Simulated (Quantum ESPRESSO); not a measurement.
# Beryllium (P6_3/mmc): functionals and potentials for phonons, part 4 of 4

How much do the vibrations of Beryllium (P6_3/mmc) move from one level of theory to another?

Quantum ESPRESSO 7.5; DFT LDA, scalar-relativistic, plane waves, PseudoDojo norm-conserving pseudopotentials.

So far. Step 10 (Modes with the sum rule, PBE, PseudoDojo NC): With PBE and PseudoDojo NC the highest optical mode lies at 686 cm⁻¹, -3.1 % from the first level, in a cell 5.3 % larger. Step 15 (Zone-centre response, PBEsol, PseudoDojo NC): The acoustic modes at Γ come out as far as 25.3 cm⁻¹ from zero, where they should vanish, a sizeable error of basis and grid or of the response kernel of this functional.

**16. Zone-centre analysis, PBEsol, PseudoDojo NC (continued)**

Level of this step: DFT PBEsol, scalar-relativistic, plane waves, PseudoDojo norm-conserving pseudopotentials (Quantum ESPRESSO).

Unit eigenvectors of the mass-weighted matrix after the sum rule; no LO-TO term. Modes at Γ:

```csv
mode,frequency (cm⁻¹),symmetry
1,0.0,acoustic
2,0.0,acoustic
3,0.0,acoustic
4,465.0,E2g
5,465.0,E2g
6,693.5,B1g
```

With PBEsol and PseudoDojo NC the highest optical mode lies at 694 cm⁻¹, -2.0 % from the first level, in a cell 4.2 % larger.

**17. Check by a frozen phonon, PBEsol, PseudoDojo NC**

The atoms are moved along one mode, by 0.015 Å at most in any Cartesian component, and the restoring forces give its frequency without the response code: a check of the response kernel of this functional.

Input file frozen.in:

```
&control
   calculation = 'scf'
   prefix = 'x'
   outdir = './tmp'
   pseudo_dir = './pseudo'
   tprnfor = .true.
/
&system
   ibrav = 0
   nat = 2
   ntyp = 1
   ecutwfc = 88.0
   occupations = 'smearing'
   smearing = 'mv'
   degauss = 0.02
/
&electrons
   conv_thr = 1.0d-11
   mixing_beta = 0.7
   electron_maxstep = 100
/
ATOMIC_SPECIES
 Be      9.0122  Be.upf
CELL_PARAMETERS angstrom
     2.256925771    0.000000000    0.000000000
    -1.128462886    1.954555053    0.000000000
     0.000000000    0.000000000    3.569957872
ATOMIC_POSITIONS crystal
 Be     0.333333333   0.666666667   0.254201730
 Be     0.666666667   0.333333333   0.745798270
K_POINTS automatic
 20 20 10 0 0 0
```

Started as:

```console
> OMP_NUM_THREADS=1 mpirun -n 4 pw.x -nk 4 -in frozen.in > frozen.out
```

The program printed:

```text
[banners, grids, parts of the stress and lines that vanish by symmetry left out]
[banner, memory and clock lines left out]
Program PWSCF v.7.5

[...]
kinetic-energy cutoff     =      88.0000  Ry
     charge density cutoff     =     352.0000  Ry
     scf convergence threshold =      1.0E-11
[...]
Exchange-correlation= PBESOL
                           (   1   4  10   8   0   0   0)
[...]
12 Sym. Ops., with inversion, found
[...]
number of k points=   396  Marzari-Vanderbilt smearing, width (Ry)=  0.0200
[...]
End of self-consistent calculation
[...]
the Fermi energy is     8.7294 ev
!    total energy              =     -55.53121287 Ry
[...]
convergence has been achieved in   7 iterations
[...]
atom    1 type  1   force =     0.00000000    0.00000000   -0.00932543
     atom    2 type  1   force =     0.00000000    0.00000000    0.00932543
     Total force =     0.013188     Total SCF correction =     0.000001

     XML data file, charge density, pseudopotentials, collected wavefunctions
```

Elapsed: 13 s, on 4 MPI ranks of Intel Xeon at 2.70GHz, shared host; 48 s of CPU time.

This step gave:

```
frequency from the forces      : 694.5 cm⁻¹
frequency from linear response : 693.5 cm⁻¹
```

The forces give 694.5 cm⁻¹ against 693.5 cm⁻¹ from linear response after the sum rule.

**18. Check by a frozen phonon, PBEsol, PseudoDojo NC**

The atoms are moved along one mode, by 0.015 Å at most in any Cartesian component, and the restoring forces give its frequency without the response code: a check of the response kernel of this functional.

frozen.in, as its differences from that of step 17:

```diff
@@ -28,4 +28,4 @@
 ATOMIC_POSITIONS crystal
- Be     0.333333333   0.666666667   0.254201730
- Be     0.666666667   0.333333333   0.745798270
+ Be     0.339979542   0.666666667   0.250000000
+ Be     0.660020458   0.333333333   0.750000000
 K_POINTS automatic
```

The program printed:

```text
[banners, grids, parts of the stress and lines that vanish by symmetry left out]
[banner, memory and clock lines left out]
Program PWSCF v.7.5

[...]
kinetic-energy cutoff     =      88.0000  Ry
     charge density cutoff     =     352.0000  Ry
     scf convergence threshold =      1.0E-11
[...]
Exchange-correlation= PBESOL
                           (   1   4  10   8   0   0   0)
[...]
4 Sym. Ops., with inversion, found ( 2 have fractional translation)
[...]
number of k points=  1212  Marzari-Vanderbilt smearing, width (Ry)=  0.0200
[...]
End of self-consistent calculation
[...]
the Fermi energy is     8.7346 ev
!    total energy              =     -55.53135861 Ry
[...]
convergence has been achieved in   6 iterations
[...]
atom    1 type  1   force =    -0.00417780    0.00014720    0.00000000
     atom    2 type  1   force =     0.00417780   -0.00014720    0.00000000
     Total force =     0.005912     Total SCF correction =     0.000000

     XML data file, charge density, pseudopotentials, collected wavefunctions
```

Wall time 30 s (4 MPI ranks); 2 min of CPU time.

This step gave:

| Item | Value |
| --- | --- |
| frequency from the forces | 464.8 cm⁻¹ |
| frequency from linear response | 465 cm⁻¹ |

The forces give 464.8 cm⁻¹ against 465.0 cm⁻¹ from linear response after the sum rule.

**19. All levels side by side**

Crystal sum rule. Levels:

```csv
functional,potentials,ecutwfc (Ry),k mesh,volume (Å³/atom),pressure (GPa),gap (eV),optical mode 1 (cm⁻¹),optical mode 2 (cm⁻¹),optical mode 3 (cm⁻¹),mean ε∞,CPU time (s)
LDA,PseudoDojo norm-conserving,88,20x20x10,7.558,0.01,0,478.1,478.1,707.9,–,370.6
PBE,PseudoDojo norm-conserving,88,20x20x10,7.96,0.01,0,462.7,462.7,686.2,–,351.4
PBEsol,PseudoDojo norm-conserving,88,20x20x10,7.874,0.01,0,465,465,693.5,–,357.4
```

**20. Summary of results**

* space group after relaxation: P6_3/mmc
* volume per atom: 7.56 Å³
* highest optical zone-centre mode (no LO-TO term): 707.9 cm⁻¹
* lowest optical zone-centre mode: 478.1 cm⁻¹
* imaginary optical modes at the zone centre, first level (no q mesh in this session): none
* highest listed optical mode, LDA with PseudoDojo NC: 707.9 cm⁻¹
* highest listed optical mode, PBE with PseudoDojo NC: 686.2 cm⁻¹
* highest listed optical mode, PBEsol with PseudoDojo NC: 693.5 cm⁻¹

**Reading.** Counted from their means, the levels span 5.2 % in volume and 3.1 % in the highest listed mode. Levels with a larger cell give a softer mode. At the LDA level the optical modes of Beryllium (P6_3/mmc) at the zone centre run from 478 to 708 cm⁻¹. These are harmonic frequencies at zero temperature: anharmonic shifts and linewidths and thermal expansion are left out. In a metal the frequencies hang on the k mesh and the smearing, most of all near Kohn anomalies.

Computed beside measured:

| quantity | measured | LDA PseudoDojo norm-conserving, Quantum ESPRESSO | PBE PseudoDojo norm-conserving, Quantum ESPRESSO | PBEsol PseudoDojo norm-conserving, Quantum ESPRESSO |
| --- | --- | --- | --- | --- |
| Raman mode, E2g (cm⁻¹) | 455 | 478 (+5.1 %) | 463 (+1.7 %) | 465 (+2.2 %) |

Measured values from arxiv:2109.15077 (2021).

**Verdict.** The Raman mode is off by +5.1 % at LDA PseudoDojo norm-conserving, Quantum ESPRESSO: fair agreement. Of the levels listed, nearest comes PBE PseudoDojo norm-conserving, Quantum ESPRESSO (+1.7 %). The grades are ours: good and fair within 3 and 7 % for the Raman mode. For Raman mode the calculation has a static lattice, without zero-point motion or thermal expansion.

[Host names and launcher messages were left out of these logs when they were recorded.]

[Logs are printed without paths, hosts, clocks, repeated set-up lines and the standing remarks that a program may print on its own settings, such as how far it seeks lower states.]

[Hosts, paths, dates, database ids (printed as entryN), source tags and the programs' standing remarks are cut or masked in the printed files.]
